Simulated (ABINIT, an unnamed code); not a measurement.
# P2Ir (P2_1/c): one start, several treatments of the self-energy

Wanted: the gap of P2Ir (P2_1/c) under several approximations, with cost.

Program: ABINIT 10.8.3. Level of theory: LDA and many-body steps on it, plane waves. Results are calculated unless marked as measured.

## 1. The starting structure

The structure is monoclinic, space group P2_1/c (No. 14). The conventional cell has a = 5.772 Å, b = 5.807 Å, c = 5.872 Å, α = 90.00°, β = 111.25°, γ = 90.00°. P has 1 P at 2.22 Å and 3 Ir at 2.41 to 2.42 Å nearest. Nearest to P lie 1 P at 2.22 Å and 3 Ir at 2.33 to 2.35 Å. Nearest to Ir lie 6 P at 2.33 to 2.42 Å. Farther neighbours are not listed.

Structure file:

```cif
data_structure
_symmetry_space_group_name_H-M 'P2_1/c'
_symmetry_Int_Tables_number 14
_cell_length_a 5.7723
_cell_length_b 5.8067
_cell_length_c 5.8725
_cell_angle_alpha 90.000
_cell_angle_beta 111.251
_cell_angle_gamma 90.000
_cell_volume 183.45
loop_
_atom_site_label
_atom_site_type_symbol
_atom_site_symmetry_multiplicity
_atom_site_Wyckoff_symbol
_atom_site_fract_x
_atom_site_fract_y
_atom_site_fract_z
_atom_site_occupancy
P1 P 4 e 0.15801 0.88188 0.87029 1
P2 P 4 e 0.33432 0.37721 0.18855 1
Ir1 Ir 4 e 0.27187 0.49883 0.79158 1
```

The cell and positions are those that the Materials Project relaxed with its own functionals (PBE, PBE+U or r2SCAN), kept fixed. Spin-orbit coupling is left out unless a step names it.

## 2. Empty states on the mesh, 2×2×2 mesh, 661 bands

This step: ABINIT 10.8.3; DFT, LDA, plane waves, norm-conserving pseudopotentials.

The sums over transitions need many empty states on a uniform mesh; this step solves for them.

run.abi reads:

```
acell 3*1.0 Angstrom
rprim 
  5.772335097500 0.000000000000 -0.000000000000
  0.000000000000 5.806731510000 0.000000000000
  -2.128499726500 0.000000000000 5.473140883600
ntypat 2
znucl 15 77
natom 12
typat 1 1 1 1 1 1 1 1 2 2 2 2
xred 
  0.158006700000 0.881881860000 0.870287720000
  0.841993300000 0.381881860000 0.629712280000
  0.841993300000 0.118118140000 0.129712280000
  0.158006700000 0.618118140000 0.370287720000
  0.334322990000 0.377205270000 0.188546390000
  0.665677010000 0.877205270000 0.311453610000
  0.665677010000 0.622794730000 0.811453610000
  0.334322990000 0.122794730000 0.688546390000
  0.271866410000 0.498830410000 0.791578690000
  0.728133590000 0.998830410000 0.708421310000
  0.728133590000 0.501169590000 0.208421310000
  0.271866410000 0.001169590000 0.291578690000
pp_dirpath "pseudos"
pseudos "P.upf, Ir.upf"
ecut 24
ngkpt 2 2 2
nshiftk 1
shiftk 0 0 0
kptopt 1
chksymbreak 0
iscf -2
irdden 1
istwfk *1
nband 661
nbdbuf 60
tolwfr 1e-09
nstep 60
prtvol 0
indata_prefix "in"
outdata_prefix "out"
tmpdata_prefix "tmp"
```

Started as:

```bash
$ OMP_NUM_THREADS=2 mpirun -n 8 abinit run.abi > log
```

Numbers of over 12 decimals in the logs are rounded to 6 here.

Output:

```text
.Version 10.8.3 of ABINIT. v10.8.2 released Aug 2026.

 Symmetries : space group P2_1/c (# 14); Bravais mP (primitive monocl.)
[... echo of the input left out ...]
== DATASET  1 ==================================================================
-   mpi_nproc: 8, omp_nthreads: 2 (-1 if OMP is not activated)

--- !DatasetInfo
iteration_state: {dtset: 1, }
dimensions: {natom: 12, nkpt: 8, mband: 661, nsppol: 1, nspinor: 1, nspden: 1, mpw: 6990, }
cutoff_energies: {ecut:  24.0, pawecutdg:  -1.0, }
[...]
4.46833    4.47458    4.48642    4.49273    4.49612    4.49848    4.50049    4.50331
   4.50994    4.51184    4.51381    4.51926    4.52023    4.53328    4.53617    4.54636
   4.55004    4.55746    4.55973    4.56514    4.56949
 prteigrs : prtvol=0 or 1, do not print more k-points.

== END DATASET(S) ==============================================================
================================================================================

 -outvars: echo values of variables after computation  --------
            nband         661
             nkpt           8
          spgroup          14
 [... the other variables as echoed above ...]

 Calculation completed.
```

The job ended after 5.4 min (8 MPI ranks of Arm Neoverse V2, shared host; peak memory 1.4 GiB; 67 min of CPU time).

This step gave:

```yaml
gap: 0.6207 eV
k_of_the_valence_top: 0.5, 0.5, 0.5
k_of_the_conduction_bottom: 0, 0, 0
least_direct_gap: 1.526 eV
k_points_computed: 8
lowest_point_of_the_top_converged_band_above_the_valence_top: 105.8689 eV
```

On this mesh the gap is 0.621 eV.

The density comes from a self-consistent run that is not shown.

## 3. Screening, 2×2×2 mesh, 277 bands, screening to 141.5 eV

The RPA dielectric matrix is built and inverted for each q.

This step: RPA screening on LDA, plane waves, norm-conserving pseudopotentials.

Changes to run.abi since step 2:

```diff
@@ -30,10 +30,11 @@
 chksymbreak 0
-iscf -2
-irdden 1
 istwfk *1
-nband 661
-nbdbuf 60
-tolwfr 1e-09
-nstep 60
-prtvol 0
+occopt 1
+irdwfk 1
+optdriver 3
+nband 277
+ecuteps 5.2
+inclvkb 2
+awtr 1
+symchi 1
 indata_prefix "in"
```

Started as:

```bash
$ OMP_NUM_THREADS=1 mpirun -n 16 abinit run.abi > log
```

Output:

```text
.Version 10.8.3 of ABINIT. v10.8.2 released Aug 2026.

 Symmetries : space group P2_1/c (# 14); Bravais mP (primitive monocl.)
[... echo of the input left out ...]
== DATASET  1 ==================================================================
-   mpi_nproc: 16, omp_nthreads: 1 (-1 if OMP is not activated)

--- !DatasetInfo
iteration_state: {dtset: 1, }
dimensions: {natom: 12, nkpt: 8, mband: 277, nsppol: 1, nspinor: 1, nspden: 1, mpw: 6990, }
cutoff_energies: {ecut:  24.0, pawecutdg:  -1.0, }
electrons: {nelect:   1.08000000E+02, charge:   0.00000000E+00, occopt:   1.00000000E+00, tsmear:   1.00000000E-02, }

 SCREENING: Calculation of the susceptibility and dielectric matrices

 Based on a program developped by R.W. Godby, V. Olevano, G. Onida, and L. Reining.
 Incorporated in ABINIT by V. Olevano, G.-M. Rignanese, and M. Torrent.
.Using double precision arithmetic ; gwpc =  8

[... cell and pseudopotentials left out ...]
--------------------------------------------------------------------------------

 ==== K-mesh for the wavefunctions ====
 Number of points in the irreducible wedge :     8
[... list of points left out ...]
 Together with  4 symmetry operations and time-reversal symmetry
 yields     8 points in the full Brillouin Zone.

 ==== Q-mesh for the screening function ====
 Number of points in the irreducible wedge :     8
[... list of points left out ...]
 Together with  4 symmetry operations and time-reversal symmetry
 yields     8 points in the full Brillouin Zone.

 setmesh: FFT mesh size selected  =    36x   36x   36
          total number of points  =        46656

 vcoul_init : cutoff-mode = AUXILIARY_FUNCTION
 q-points for optical limit:   1
     1)      0.000010    0.000020    0.000030

- screening: taking advantage of time-reversal symmetry
- Maximum band index for partially occupied states nbvw = 54
- Remaining bands to be divided among processors   nbcw = 223
- Number of bands treated by each node ~13

 Number of electrons calculated from density =  108.0000; Expected =  108.0000
 average of density, n =  0.087238
 r_s =    1.3987
 omega_plasma =   28.4911 [eV]

 calculating chi0 at frequencies [eV] :
  1    0.000000E+00    0.000000E+00
  2    0.000000E+00    2.849110E+01

--------------------------------------------------------------------------------
  q-point number  1        q = ( 0.000000, 0.000000, 0.000000) [r.l.u.]
--------------------------------------------------------------------------------
[... chi0 elements left out ...]
 For q-point:  0.000010 0.000020 0.000030
  dielectric constant =  18.8064
  dielectric constant without local fields =  20.0386

  Average fulfillment of the sum rule on Im[epsilon] for q-point    1 :     69.61  [%]
[... wings left out ...]
  q-point number  2        q = ( 0.500000, 0.000000, 0.000000) [r.l.u.]
--------------------------------------------------------------------------------
[... chi0 elements left out ...]
  Average fulfillment of the sum rule on Im[epsilon] for q-point    2 :     74.73  [%]

 [... 6 further q-points ...]
```

It took 2.9 min on 16 MPI ranks; peak memory 11 GiB.

Numbers from this step:

| Item | Value |
| --- | --- |
| ε∞ with local fields, on this mesh, along the program's q direction | 18.81 |
| the same without local fields | 20.04 |
| plasma frequency | 28.49 eV |
| plane waves in the screening matrix | 701 |

Local fields lower ε∞ by 6 %. On a Γ-centred mesh this coarse the value itself is usually too large, while a short band sum pulls it down.

## 4. G0W0, Godby-Needs plasmon pole

The self-energy is evaluated for the states that the input lists, and the levels follow from it, in one-shot runs by the linearised quasiparticle equation.

This step: G0W0 on LDA, plane waves, norm-conserving pseudopotentials.

Changes to run.abi since step 3:

```diff
@@ -33,8 +33,19 @@
 irdwfk 1
-optdriver 3
+optdriver 4
 nband 277
+gwcalctyp 0
+ecutsigx 24
+symsigma 1
+nkptgw 3
+kptgw 
+  0.5000000000 0.5000000000 0.5000000000
+  0.0000000000 0.0000000000 0.0000000000
+  0.0000000000 0.5000000000 0.5000000000
+bdgw 
+  53 56
+  53 56
+  53 56
 ecuteps 5.2
-inclvkb 2
-awtr 1
-symchi 1
+irdscr 1
+ppmodel 1
 indata_prefix "in"
```

Output:

```text
.Version 10.8.3 of ABINIT. v10.8.2 released Aug 2026.

 Symmetries : space group P2_1/c (# 14); Bravais mP (primitive monocl.)
[... echo of the input left out ...]
== DATASET  1 ==================================================================
-   mpi_nproc: 16, omp_nthreads: 1 (-1 if OMP is not activated)

--- !DatasetInfo
iteration_state: {dtset: 1, }
dimensions: {natom: 12, nkpt: 8, mband: 277, nsppol: 1, nspinor: 1, nspden: 1, mpw: 6990, }
cutoff_energies: {ecut:  24.0, pawecutdg:  -1.0, }
electrons: {nelect:   1.08000000E+02, charge:   0.00000000E+00, occopt:   1.00000000E+00, tsmear:   1.00000000E-02, }

 SIGMA: Calculation of the GW corrections

 Based on a program developped by R.W. Godby, V. Olevano, G. Onida, and L. Reining.
 Incorporated in ABINIT by V. Olevano, G.-M. Rignanese, and M. Torrent.
.Using double precision arithmetic ; gwpc =  8

[... cell and pseudopotentials left out ...]
--------------------------------------------------------------------------------

 ==== K-mesh for the wavefunctions ====
 Number of points in the irreducible wedge :     8
[... list of points left out ...]
 Together with  4 symmetry operations and time-reversal symmetry
 yields     8 points in the full Brillouin Zone.

 ==== Q-mesh for screening function ====
 Number of points in the irreducible wedge :     8
[... list of points left out ...]
 Together with  4 symmetry operations and time-reversal symmetry
 yields     8 points in the full Brillouin Zone.

 vcoul_init : cutoff-mode = AUXILIARY_FUNCTION
 q-points for optical limit:   1
     1)      0.000010    0.000020    0.000030
 setmesh: FFT mesh size selected  =    48x   54x   48
          total number of points  =       124416

 Number of electrons calculated from density =  108.0000; Expected =  108.0000
 average of density, n =  0.087238
 r_s =    1.3987
 omega_plasma =   28.4911 [eV]

 === KS Band Gaps ===
  >>>> For spin  1
   Minimum direct gap =   1.5260 [eV], located at k-point      :   0.0000  0.5000  0.5000
   Fundamental gap    =   0.6207 [eV], Top of valence bands at :   0.5000  0.5000  0.5000
                                       Bottom of conduction at :   0.0000  0.0000  0.0000
 SIGMA fundamental parameters:
 PLASMON POLE MODEL  1
 number of plane-waves for SigmaX                 6909
 number of plane-waves for SigmaC and W            701
 number of plane-waves for wavefunctions          6909
 number of bands                                   277
 number of independent spin polarizations            1
 number of spinorial components                      1
 number of k-points in IBZ                           8
 number of q-points in IBZ                           8
 number of symmetry operations                       4
 number of k-points in BZ                            8
 number of q-points in BZ                            8
 number of frequencies for dSigma/dE                 9
 frequency step for dSigma/dE [eV]                0.25
 number of omega for Sigma on real axis              0
 max omega for Sigma on real axis  [eV]           0.00
 zcut for avoiding poles [eV]                     0.10

 EPSILON^-1 parameters (SCR file):
 dimension of the eps^-1 matrix on file            701
 dimension of the eps^-1 matrix used               701
 number of plane-waves for wavefunctions          6909
 number of bands                                   277
 number of q-points in IBZ                           8
 number of frequencies                               2
 number of real frequencies                          1
 number of imag frequencies                          1

 matrix elements of self-energy operator (all in [eV])

 Perturbative Calculation

--- !SelfEnergy_ee
iteration_state: {dtset: 1, }
kpoint     : [   0.500,    0.500,    0.500, ]
spin       : 1
KS_gap     :    1.620
QP_gap     :    2.585
Delta_QP_KS:    0.965
data: !SigmaeeData |
     Band     E0 <VxcDFT>   SigX SigC(E0)      Z dSigC/dE  Sig(E)    E-E0       E
       53  10.103 -13.334 -14.672   1.335   0.803  -0.246 -13.336  -0.002  10.100
       54  10.103 -13.334 -14.672   1.335   0.803  -0.246 -13.336  -0.002  10.100
       55  11.722 -17.574 -13.357  -3.010   0.798  -0.253 -16.611   0.963  12.685
       56  11.722 -17.574 -13.357  -3.010   0.798  -0.253 -16.611   0.963  12.685

--- !SelfEnergy_ee
iteration_state: {dtset: 1, }
kpoint     : [   0.000,    0.000,    0.000, ]
spin       : 1
KS_gap     :    1.908
QP_gap     :    2.165
Delta_QP_KS:    0.257
data: !SigmaeeData |
     Band     E0 <VxcDFT>   SigX SigC(E0)      Z dSigC/dE  Sig(E)    E-E0       E
       53   8.684 -18.200 -20.373   2.925   0.792  -0.262 -17.604   0.596   9.280
       54   8.816 -18.064 -20.300   2.966   0.788  -0.269 -17.489   0.575   9.391
[...]
--- !SelfEnergy_ee
iteration_state: {dtset: 1, }
kpoint     : [   0.000,    0.500,    0.500, ]
spin       : 1
KS_gap     :    1.526
QP_gap     :    2.152
Delta_QP_KS:    0.626
data: !SigmaeeData |
     Band     E0 <VxcDFT>   SigX SigC(E0)      Z dSigC/dE  Sig(E)    E-E0       E
[...]
54   9.986 -15.003 -16.631   1.884   0.800  -0.251 -14.798   0.204  10.190
       55  11.512 -17.001 -13.480  -2.478   0.796  -0.256 -16.171   0.830  12.342
       56  11.512 -17.001 -13.480  -2.478   0.796  -0.256 -16.171   0.830  12.342

== END DATASET(S) ==============================================================
================================================================================

 -outvars: echo values of variables after computation  --------
           etotal      0.0000000000E+00
            nband         277
             nkpt           8
          spgroup          14
 [... the other variables as echoed above ...]

 Calculation completed.
```

The job ended after 35 s (16 MPI ranks; peak memory 7.1 GiB).

This step gave:

```
G0W0 gap on the points computed              : 1.366 eV
starting gap on the mesh                     : 0.6207 eV
k of the valence top                         : 0, 0.5, 0.5
k of the conduction bottom                   : 0, 0, 0
Z at the valence top                         : 0.8
Z at the conduction bottom                   : 0.795
least direct G0W0 gap on the computed points : 2.152 eV
```

The gap on the mesh goes from 0.62 eV to 1.37 eV, a correction of +0.75 eV.

## 5. G0W0, von der Linden-Horsch plasmon pole

Changes to run.abi since step 4:

```diff
@@ -49,3 +49,3 @@
 irdscr 1
-ppmodel 1
+ppmodel 3
 indata_prefix "in"
```

Output:

```text
.Version 10.8.3 of ABINIT. v10.8.2 released Aug 2026.

 Symmetries : space group P2_1/c (# 14); Bravais mP (primitive monocl.)
[... echo of the input left out ...]
== DATASET  1 ==================================================================
-   mpi_nproc: 16, omp_nthreads: 1 (-1 if OMP is not activated)

--- !DatasetInfo
iteration_state: {dtset: 1, }
dimensions: {natom: 12, nkpt: 8, mband: 277, nsppol: 1, nspinor: 1, nspden: 1, mpw: 6990, }
cutoff_energies: {ecut:  24.0, pawecutdg:  -1.0, }
electrons: {nelect:   1.08000000E+02, charge:   0.00000000E+00, occopt:   1.00000000E+00, tsmear:   1.00000000E-02, }

 SIGMA: Calculation of the GW corrections

 Based on a program developped by R.W. Godby, V. Olevano, G. Onida, and L. Reining.
 Incorporated in ABINIT by V. Olevano, G.-M. Rignanese, and M. Torrent.
.Using double precision arithmetic ; gwpc =  8

[... cell and pseudopotentials left out ...]
--------------------------------------------------------------------------------

 ==== K-mesh for the wavefunctions ====
 Number of points in the irreducible wedge :     8
[... list of points left out ...]
 Together with  4 symmetry operations and time-reversal symmetry
 yields     8 points in the full Brillouin Zone.

 ==== Q-mesh for screening function ====
 Number of points in the irreducible wedge :     8
[... list of points left out ...]
 Together with  4 symmetry operations and time-reversal symmetry
 yields     8 points in the full Brillouin Zone.

 vcoul_init : cutoff-mode = AUXILIARY_FUNCTION
 q-points for optical limit:   1
     1)      0.000010    0.000020    0.000030
 setmesh: FFT mesh size selected  =    48x   54x   48
          total number of points  =       124416

 Number of electrons calculated from density =  108.0000; Expected =  108.0000
[...]
number of plane-waves for wavefunctions          6909
 number of bands                                   277
 number of q-points in IBZ                           8
 number of frequencies                               2
 number of real frequencies                          1
 number of imag frequencies                          1

 matrix elements of self-energy operator (all in [eV])

 Perturbative Calculation

--- !SelfEnergy_ee
iteration_state: {dtset: 1, }
kpoint     : [   0.500,    0.500,    0.500, ]
spin       : 1
KS_gap     :    1.620
QP_gap     :    2.790
Delta_QP_KS:    1.171
data: !SigmaeeData |
     Band     E0 <VxcDFT>   SigX SigC(E0)      Z dSigC/dE  Sig(E)    E-E0       E
       53  10.103 -13.334 -14.672   0.984   0.843  -0.186 -13.632  -0.298   9.805
       54  10.103 -13.334 -14.672   0.984   0.843  -0.186 -13.632  -0.298   9.805
       55  11.722 -17.574 -13.357  -3.175   0.838  -0.193 -16.701   0.873  12.595
[...]
--- !SelfEnergy_ee
iteration_state: {dtset: 1, }
kpoint     : [   0.000,    0.000,    0.000, ]
spin       : 1
KS_gap     :    1.908
QP_gap     :    2.182
Delta_QP_KS:    0.275
data: !SigmaeeData |
     Band     E0 <VxcDFT>   SigX SigC(E0)      Z dSigC/dE  Sig(E)    E-E0       E
[...]
--- !SelfEnergy_ee
iteration_state: {dtset: 1, }
kpoint     : [   0.000,    0.500,    0.500, ]
spin       : 1
KS_gap     :    1.526
QP_gap     :    2.290
Delta_QP_KS:    0.764
data: !SigmaeeData |
     Band     E0 <VxcDFT>   SigX SigC(E0)      Z dSigC/dE  Sig(E)    E-E0       E
[...]
55  11.512 -17.001 -13.480  -2.648   0.838  -0.194 -16.270   0.732  12.244
       56  11.512 -17.001 -13.480  -2.648   0.838  -0.194 -16.270   0.732  12.244

== END DATASET(S) ==============================================================
================================================================================

 -outvars: echo values of variables after computation  --------
           etotal      0.0000000000E+00
            nband         277
             nkpt           8
          spgroup          14
 [... the other variables as echoed above ...]

 Calculation completed.
```

The job ended after 28 s (16 MPI ranks; peak memory 5.2 GiB).

This step gave:

```yaml
g0w0_gap_on_the_points_computed: 1.484 eV
starting_gap_on_the_mesh: 0.6207 eV
k_of_the_valence_top: 0, 0.5, 0.5
k_of_the_conduction_bottom: 0, 0, 0
z_at_the_valence_top: 0.841
z_at_the_conduction_bottom: 0.837
least_direct_g0w0_gap_on_the_computed_points: 2.182 eV
```

Against G0W0 in ABINIT (2×2×2 mesh, 277 bands, screening to 141.5 eV, Godby-Needs plasmon pole), the gap moves by +0.118 eV.

(Continued in part 2 of 2.)

[Paths, hosts, dates, memory and timing lines, banners, echoed tables and standing remarks are left out of the program output.]

[Logs are printed without paths, hosts, clocks, repeated set-up lines and the standing remarks that a program may print on its own settings, such as how far it seeks lower states.]

[Runs of the session that timed out or met a known fault of the program may be left out.]

[Hosts, paths, dates, database ids (printed as entryN), source tags and the programs' standing remarks are cut or masked in the printed files.]

[G0W0 gaps are taken among the corrected bands and points alone; a level outside them can change the order at an edge.]

[Where the unnamed code stands beside ABINIT at settings called matched, ABINIT's density can come from a denser mesh and the files from another edition; pairs whose starting gaps differed by over 0.03 eV were left out, so agreement reads better than it is.]
